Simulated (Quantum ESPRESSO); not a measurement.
# TePb (Fm-3m): what a setting does to the phonons, part 6 of 7

Which settings are enough for the phonons of TePb (Fm-3m)?

Quantum ESPRESSO 7.5; DFT LDA, scalar-relativistic, plane waves, PseudoDojo norm-conserving pseudopotentials.

So far. Step 31 (The series together: k divisions): The loosest runs are far off; in its optical modes the run next to the reference lies 3.79 cm⁻¹ from it. Step 41 (Zone-centre response, ecutrho 984 Ry): The highest optical mode without the LO-TO term lies at 44.9 cm⁻¹. The relaxed cell has a = 6.380 Å (conventional setting).

### Step 43. Zone-centre response, conv_thr 0.0001 Ry

A loose ground state leaves noise in the wavefunctions that the response inherits.

It starts from a fresh copy of the ground state of step 42.

File ph.in:

```
phonons
 &inputph
    prefix='x',
    outdir='./tmp',
    fildyn='s.dyn',
    tr2_ph=1.0d-18,
    epsil=.true.,
 /
0.000000000000 0.000000000000 0.000000000000
```

Launch:

```console
OMP_NUM_THREADS=1 mpirun -n 8 ph.x -nk 8 -in ph.in > ph.out
```

Output:

```text
[banners, grids, parts of the stress and lines that vanish by symmetry left out]
[banner, memory and clock lines left out]
Program PHONON v.7.5

[...]
Exchange-correlation= PW
                           (   1   4   0   0   0   0   0)
[...]
kinetic-energy cut-off    =      82.0000  Ry
     charge density cut-off    =     328.0000  Ry
     convergence threshold     =      1.0E-18
[...]
Exchange-correlation= PW
                           (   1   4   0   0   0   0   0)
[...]
q = (   0.0000000   0.0000000   0.0000000 )
     49 Sym.Ops. (with q -> -q+G )
     G cutoff = 1207.8320  (  43895 G-vectors)     FFT grid: ( 50, 50, 50)
     number of k points=    29
[...]
Mode symmetry, O_h (m-3m)  point group:
[...]
Dielectric constant
[...]
End of electric fields calculation
          Dielectric constant in cartesian axis
          (      34.577838097       0.000000000       0.000000000 )
          (       0.000000000      34.577838097      -0.000000000 )
          (       0.000000000      -0.000000000      34.577838097 )
          Effective charges (d Force / dE) in cartesian axis without acoustic sum rule applied (asr)
           atom    1  Te    Mean Z*:       -5.88108
      Ex  (       -5.88108       -0.00000        0.00000 )
      Ey  (       -0.00000       -5.88108        0.00000 )
      Ez  (       -0.00000        0.00000       -5.88108 )
           atom    2  Pb    Mean Z*:        5.83145
      Ex  (        5.83145        0.00000       -0.00000 )
      Ey  (        0.00000        5.83145        0.00000 )
      Ez  (       -0.00000        0.00000        5.83145 )
          Effective charges Sum: Mean:       -0.04963
[...]
Effective charges (d Force / dE) in cartesian axis with asr applied:
           atom    1  Te    Mean Z*:       -5.85627
[...]
atom    2  Pb    Mean Z*:        5.85627
[...]
Representation #   1 modes #   1   2   3
[...]
iter #   1   av.it.:   7.9
      thresh= 1.000E-02 alpha_mix =  0.700 |ddv_scf|^2 =  1.391E-06
```

Run time: 1.8 min. Hardware: 8 MPI ranks of Intel Xeon at 2.70GHz, shared host.

The run was cut off at its time limit.

### Step 44. Self-consistent run for the response, conv_thr 1e-06 Ry

File scf.in:

```
 &control
    calculation='scf',
    prefix='x',
    outdir='./tmp',
    pseudo_dir='./pseudo',
    tprnfor=.true.,
    tstress=.true.,
 /
 &system
    ibrav=2,
    celldm(1)=12.05719318,
    nat=2,
    ntyp=2,
    ecutwfc=82.0,
    occupations='fixed',
    nbnd=17,
 /
 &electrons
    conv_thr=1.0d-06,
    mixing_beta=0.7,
    electron_maxstep=100,
 /
ATOMIC_SPECIES
 Te    127.6000  Te.upf
 Pb    207.2000  Pb.upf
ATOMIC_POSITIONS crystal
 Te     0.500000000   0.500000000   0.500000000
 Pb     0.000000000   0.000000000   0.000000000
K_POINTS automatic
 8 8 8 0 0 0
```

Launch:

```console
OMP_NUM_THREADS=1 mpirun -n 8 pw.x -nk 8 -in scf.in > scf.out
```

Output:

```text
[banners, grids, parts of the stress and lines that vanish by symmetry left out]
[banner, memory and clock lines left out]
Program PWSCF v.7.5

[...]
kinetic-energy cutoff     =      82.0000  Ry
     charge density cutoff     =     328.0000  Ry
     scf convergence threshold =      1.0E-06
[...]
Exchange-correlation= SLA  PW   NOGX NOGC
                           (   1   4   0   0   0   0   0)
[...]
48 Sym. Ops., with inversion, found
[...]
number of k points=    29
[...]
End of self-consistent calculation
[...]
highest occupied, lowest unoccupied level (ev):     9.3172    9.8932
!    total energy              =    -349.84038299 Ry
[...]
convergence has been achieved in   5 iterations
[...]
atom    1 type  1   force =    -0.00000000   -0.00000000   -0.00000000
     atom    2 type  2   force =     0.00000000    0.00000000    0.00000000
     Total force =     0.000000     Total SCF correction =     0.000000
[...]
total   stress  (Ry/bohr**3)                   (kbar)     P=        0.80
[...]
XML data file, charge density, pseudopotentials, collected wavefunctions
```

Run time: 7.4 s. Hardware: 8 MPI ranks.

### Step 45. Linear response at Γ, conv_thr 1e-06 Ry

It starts from a fresh copy of the ground state of step 44.

ph.in is that of step 43.

Launch:

```console
OMP_NUM_THREADS=1 mpirun -n 8 ph.x -nk 8 -in ph.in > ph.out
```

Output:

```text
[banners, grids, parts of the stress and lines that vanish by symmetry left out]
[banner, memory and clock lines left out]
Program PHONON v.7.5

[...]
Exchange-correlation= PW
                           (   1   4   0   0   0   0   0)
[...]
kinetic-energy cut-off    =      82.0000  Ry
     charge density cut-off    =     328.0000  Ry
     convergence threshold     =      1.0E-18
[...]
Exchange-correlation= PW
                           (   1   4   0   0   0   0   0)
[...]
q = (   0.0000000   0.0000000   0.0000000 )
     49 Sym.Ops. (with q -> -q+G )
     G cutoff = 1207.8320  (  43895 G-vectors)     FFT grid: ( 50, 50, 50)
     number of k points=    29
[...]
Mode symmetry, O_h (m-3m)  point group:
[...]
Dielectric constant
[...]
End of electric fields calculation
          Dielectric constant in cartesian axis
          (      34.562523386       0.000000000       0.000000000 )
          (       0.000000000      34.562523386       0.000000000 )
          (       0.000000000       0.000000000      34.562523386 )
          Effective charges (d Force / dE) in cartesian axis without acoustic sum rule applied (asr)
           atom    1  Te    Mean Z*:       -5.89566
      Ex  (       -5.89566        0.00000        0.00000 )
      Ey  (        0.00000       -5.89566       -0.00000 )
      Ez  (        0.00000       -0.00000       -5.89566 )
           atom    2  Pb    Mean Z*:        5.84442
      Ex  (        5.84442        0.00000        0.00000 )
      Ey  (        0.00000        5.84442       -0.00000 )
      Ez  (        0.00000       -0.00000        5.84442 )
          Effective charges Sum: Mean:       -0.05124
[...]
Effective charges (d Force / dE) in cartesian axis with asr applied:
           atom    1  Te    Mean Z*:       -5.87004
[...]
atom    2  Pb    Mean Z*:        5.87004
[...]
Representation #   1 modes #   1   2   3
[...]
iter #   2   av.it.:  14.3
      thresh= 1.178E-04 alpha_mix =  0.700 |ddv_scf|^2 =  9.079E-07
```

Run time: 2 min. Hardware: 8 MPI ranks.

The run was cut off at its time limit.

### Step 46. Ground state, conv_thr 1e-08 Ry

Changes to scf.in since step 44:

```diff
@@ -18,3 +18,3 @@
  &electrons
-    conv_thr=1.0d-06,
+    conv_thr=1.0d-08,
     mixing_beta=0.7,
```

Launch:

```console
OMP_NUM_THREADS=1 mpirun -n 8 pw.x -nk 8 -in scf.in > scf.out
```

Output:

```text
[banners, grids, parts of the stress and lines that vanish by symmetry left out]
[banner, memory and clock lines left out]
Program PWSCF v.7.5

[...]
kinetic-energy cutoff     =      82.0000  Ry
     charge density cutoff     =     328.0000  Ry
     scf convergence threshold =      1.0E-08
[...]
Exchange-correlation= SLA  PW   NOGX NOGC
                           (   1   4   0   0   0   0   0)
[...]
48 Sym. Ops., with inversion, found
[...]
number of k points=    29
[...]
End of self-consistent calculation
[...]
highest occupied, lowest unoccupied level (ev):     9.3180    9.8935
!    total energy              =    -349.84038354 Ry
[...]
convergence has been achieved in   8 iterations
[...]
atom    1 type  1   force =     0.00000000    0.00000000    0.00000000
     atom    2 type  2   force =     0.00000000    0.00000000    0.00000000
     Total force =     0.000000     Total SCF correction =     0.000000
[...]
total   stress  (Ry/bohr**3)                   (kbar)     P=       -0.03
[...]
XML data file, charge density, pseudopotentials, collected wavefunctions
```

It took 11 s on 8 MPI ranks; 84 s of CPU time.

### Step 47. Zone-centre response, conv_thr 1e-08 Ry

It starts from a fresh copy of the ground state of step 46.

ph.in is that of step 45.

Launch:

```console
OMP_NUM_THREADS=1 mpirun -n 8 ph.x -nk 8 -in ph.in > ph.out
```

Output:

```text
[banners, grids, parts of the stress and lines that vanish by symmetry left out]
[banner, memory and clock lines left out]
Program PHONON v.7.5

[...]
Exchange-correlation= PW
                           (   1   4   0   0   0   0   0)
[...]
kinetic-energy cut-off    =      82.0000  Ry
     charge density cut-off    =     328.0000  Ry
     convergence threshold     =      1.0E-18
[...]
Exchange-correlation= PW
                           (   1   4   0   0   0   0   0)
[...]
q = (   0.0000000   0.0000000   0.0000000 )
     49 Sym.Ops. (with q -> -q+G )
     G cutoff = 1207.8320  (  43895 G-vectors)     FFT grid: ( 50, 50, 50)
     number of k points=    29
[...]
Mode symmetry, O_h (m-3m)  point group:
[...]
Dielectric constant
[...]
End of electric fields calculation
          Dielectric constant in cartesian axis
          (      34.583419757      -0.000000000      -0.000000000 )
          (      -0.000000000      34.583419757       0.000000000 )
          (      -0.000000000       0.000000000      34.583419757 )
          Effective charges (d Force / dE) in cartesian axis without acoustic sum rule applied (asr)
           atom    1  Te    Mean Z*:       -5.90130
      Ex  (       -5.90130        0.00000        0.00000 )
      Ey  (        0.00000       -5.90130       -0.00000 )
      Ez  (        0.00000       -0.00000       -5.90130 )
           atom    2  Pb    Mean Z*:        5.84588
      Ex  (        5.84588        0.00000        0.00000 )
      Ey  (        0.00000        5.84588        0.00000 )
      Ez  (        0.00000       -0.00000        5.84588 )
          Effective charges Sum: Mean:       -0.05542
[...]
Effective charges (d Force / dE) in cartesian axis with asr applied:
           atom    1  Te    Mean Z*:       -5.87359
[...]
atom    2  Pb    Mean Z*:        5.87359
[...]
Representation #   1 modes #   1   2   3
[...]
iter #   3   av.it.:  13.8
      thresh= 9.526E-05 alpha_mix =  0.700 |ddv_scf|^2 =  8.952E-10
```

Wall time 2.3 min (8 MPI ranks).

The run was cut off at its time limit.

### Step 48. Self-consistent run for the response, conv_thr 1e-10 Ry

Changes to scf.in since step 46:

```diff
@@ -18,3 +18,3 @@
  &electrons
-    conv_thr=1.0d-08,
+    conv_thr=1.0d-10,
     mixing_beta=0.7,
```

Launch:

```console
OMP_NUM_THREADS=1 mpirun -n 8 pw.x -nk 8 -in scf.in > scf.out
```

Output:

```text
[banners, grids, parts of the stress and lines that vanish by symmetry left out]
[banner, memory and clock lines left out]
Program PWSCF v.7.5

[...]
kinetic-energy cutoff     =      82.0000  Ry
     charge density cutoff     =     328.0000  Ry
     scf convergence threshold =      1.0E-10
[...]
Exchange-correlation= SLA  PW   NOGX NOGC
                           (   1   4   0   0   0   0   0)
[...]
48 Sym. Ops., with inversion, found
[...]
number of k points=    29
[...]
End of self-consistent calculation
[...]
highest occupied, lowest unoccupied level (ev):     9.3180    9.8935
!    total energy              =    -349.84038354 Ry
[...]
convergence has been achieved in   9 iterations
[...]
atom    1 type  1   force =    -0.00000000   -0.00000000   -0.00000000
     atom    2 type  2   force =     0.00000000    0.00000000   -0.00000000
     Total force =     0.000000     Total SCF correction =     0.000000
[...]
total   stress  (Ry/bohr**3)                   (kbar)     P=       -0.03
[...]
XML data file, charge density, pseudopotentials, collected wavefunctions
```

Wall time 9.8 s (8 MPI ranks).

### Step 49. Linear response at Γ, conv_thr 1e-10 Ry

It starts from a fresh copy of the ground state of step 48.

ph.in is that of step 47.

Launch:

```console
OMP_NUM_THREADS=1 mpirun -n 8 ph.x -nk 8 -in ph.in > ph.out
```

Output:

```text
[banners, grids, parts of the stress and lines that vanish by symmetry left out]
[banner, memory and clock lines left out]
Program PHONON v.7.5

[...]
Exchange-correlation= PW
                           (   1   4   0   0   0   0   0)
[...]
kinetic-energy cut-off    =      82.0000  Ry
     charge density cut-off    =     328.0000  Ry
     convergence threshold     =      1.0E-18
[...]
Exchange-correlation= PW
                           (   1   4   0   0   0   0   0)
[...]
q = (   0.0000000   0.0000000   0.0000000 )
     49 Sym.Ops. (with q -> -q+G )
     G cutoff = 1207.8320  (  43895 G-vectors)     FFT grid: ( 50, 50, 50)
     number of k points=    29
[...]
Mode symmetry, O_h (m-3m)  point group:
[...]
Dielectric constant
[...]
End of electric fields calculation
          Dielectric constant in cartesian axis
          (      34.583134833       0.000000000       0.000000000 )
          (       0.000000000      34.583134833       0.000000000 )
          (       0.000000000       0.000000000      34.583134833 )
          Effective charges (d Force / dE) in cartesian axis without acoustic sum rule applied (asr)
           atom    1  Te    Mean Z*:       -5.90127
      Ex  (       -5.90127        0.00000        0.00000 )
      Ey  (        0.00000       -5.90127       -0.00000 )
      Ez  (        0.00000       -0.00000       -5.90127 )
           atom    2  Pb    Mean Z*:        5.84586
      Ex  (        5.84586        0.00000       -0.00000 )
      Ey  (        0.00000        5.84586        0.00000 )
      Ez  (       -0.00000        0.00000        5.84586 )
          Effective charges Sum: Mean:       -0.05542
[...]
Effective charges (d Force / dE) in cartesian axis with asr applied:
           atom    1  Te    Mean Z*:       -5.87357
[...]
atom    2  Pb    Mean Z*:        5.87357
[...]
Representation #   1 modes #   1   2   3
[...]
[... iterations left out ...]
      iter #   6   av.it.:  13.5
      thresh= 1.510E-07 alpha_mix =  0.700 |ddv_scf|^2 =  6.984E-15
```

The job ended after 2.8 min (8 MPI ranks).

The run was cut off at its time limit.

### Step 50. Ground state, conv_thr 1e-12 Ry

Changes to scf.in since step 48:

```diff
@@ -18,3 +18,3 @@
  &electrons
-    conv_thr=1.0d-10,
+    conv_thr=1.0d-12,
     mixing_beta=0.7,
```

Launch:

```console
OMP_NUM_THREADS=1 mpirun -n 8 pw.x -nk 8 -in scf.in > scf.out
```

Output:

```text
[banners, grids, parts of the stress and lines that vanish by symmetry left out]
[banner, memory and clock lines left out]
Program PWSCF v.7.5

[...]
kinetic-energy cutoff     =      82.0000  Ry
     charge density cutoff     =     328.0000  Ry
     scf convergence threshold =      1.0E-12
[...]
Exchange-correlation= SLA  PW   NOGX NOGC
                           (   1   4   0   0   0   0   0)
[...]
48 Sym. Ops., with inversion, found
[...]
number of k points=    29
[...]
End of self-consistent calculation
[...]
highest occupied, lowest unoccupied level (ev):     9.3180    9.8935
!    total energy              =    -349.84038354 Ry
[...]
convergence has been achieved in  12 iterations
[...]
atom    1 type  1   force =     0.00000000    0.00000000    0.00000000
     atom    2 type  2   force =     0.00000000    0.00000000    0.00000000
     Total force =     0.000000     Total SCF correction =     0.000000
[...]
total   stress  (Ry/bohr**3)                   (kbar)     P=       -0.03
[...]
XML data file, charge density, pseudopotentials, collected wavefunctions
```

It took 12 s on 8 MPI ranks; 93 s of CPU time.

### Step 51. Linear response at Γ, conv_thr 1e-12 Ry

It starts from a fresh copy of the ground state of step 50.

ph.in is that of step 49.

Launch:

```console
OMP_NUM_THREADS=1 mpirun -n 8 ph.x -nk 8 -in ph.in > ph.out
```

Output:

```text
[banners, grids, parts of the stress and lines that vanish by symmetry left out]
[banner, memory and clock lines left out]
Program PHONON v.7.5

[...]
Exchange-correlation= PW
                           (   1   4   0   0   0   0   0)
[...]
kinetic-energy cut-off    =      82.0000  Ry
     charge density cut-off    =     328.0000  Ry
     convergence threshold     =      1.0E-18
[...]
Exchange-correlation= PW
                           (   1   4   0   0   0   0   0)
[...]
q = (   0.0000000   0.0000000   0.0000000 )
     49 Sym.Ops. (with q -> -q+G )
     G cutoff = 1207.8320  (  43895 G-vectors)     FFT grid: ( 50, 50, 50)
     number of k points=    29
[...]
Mode symmetry, O_h (m-3m)  point group:
[...]
Dielectric constant
[...]
End of electric fields calculation
          Dielectric constant in cartesian axis
          (      34.583054093       0.000000000       0.000000000 )
          (       0.000000000      34.583054093      -0.000000000 )
          (       0.000000000      -0.000000000      34.583054093 )
          Effective charges (d Force / dE) in cartesian axis without acoustic sum rule applied (asr)
           atom    1  Te    Mean Z*:       -5.90127
      Ex  (       -5.90127        0.00000        0.00000 )
      Ey  (        0.00000       -5.90127        0.00000 )
      Ez  (        0.00000        0.00000       -5.90127 )
           atom    2  Pb    Mean Z*:        5.84587
      Ex  (        5.84587        0.00000       -0.00000 )
      Ey  (       -0.00000        5.84587        0.00000 )
      Ez  (       -0.00000        0.00000        5.84587 )
          Effective charges Sum: Mean:       -0.05540
[...]
Effective charges (d Force / dE) in cartesian axis with asr applied:
           atom    1  Te    Mean Z*:       -5.87357
[...]
atom    2  Pb    Mean Z*:        5.87357
[...]
Representation #   1 modes #   1   2   3
[...]
End of self-consistent calculation
     Convergence has been achieved
     Representation #   2 modes #   4   5   6
[...]
[... iterations left out ...]
      iter #   8   av.it.:  13.6
      thresh= 1.279E-09 alpha_mix =  0.700 |ddv_scf|^2 =  3.753E-18
```

Run time: 4.1 min. Hardware: 8 MPI ranks.

The run was cut off at its time limit.

### Step 52. Zone-centre response, tr2_ph 1e-08

tr2_ph bounds the squared change of the induced potential; errors in the frequencies go with its root.

It starts from a fresh copy of the ground state of step 50.

Changes to ph.in since step 51:

```diff
@@ -5,3 +5,3 @@
     fildyn='s.dyn',
-    tr2_ph=1.0d-18,
+    tr2_ph=1.0d-08,
     epsil=.true.,
```

Output:

```text
[banners, grids, parts of the stress and lines that vanish by symmetry left out]
[banner, memory and clock lines left out]
Program PHONON v.7.5

[...]
Exchange-correlation= PW
                           (   1   4   0   0   0   0   0)
[...]
kinetic-energy cut-off    =      82.0000  Ry
     charge density cut-off    =     328.0000  Ry
     convergence threshold     =      1.0E-08
[...]
Exchange-correlation= PW
                           (   1   4   0   0   0   0   0)
[...]
q = (   0.0000000   0.0000000   0.0000000 )
     49 Sym.Ops. (with q -> -q+G )
     G cutoff = 1207.8320  (  43895 G-vectors)     FFT grid: ( 50, 50, 50)
     number of k points=    29
[...]
Mode symmetry, O_h (m-3m)  point group:
[...]
Dielectric constant
[...]
iter #   2   av.it.:  14.3
      thresh= 3.976E-05 alpha_mix =  0.700 |ddv_scf|^2 =  6.465E-08
```

Elapsed: 28 s, on 8 MPI ranks.

The run was cut off at its time limit.

[end of part 6 of 7]

[Host names and launcher messages were left out of these logs when they were recorded.]

[Logs are printed without paths, hosts, clocks, repeated set-up lines and the standing remarks that a program may print on its own settings, such as how far it seeks lower states.]

[Hosts, paths, dates, database ids (printed as entryN), source tags and the programs' standing remarks are cut or masked in the printed files.]
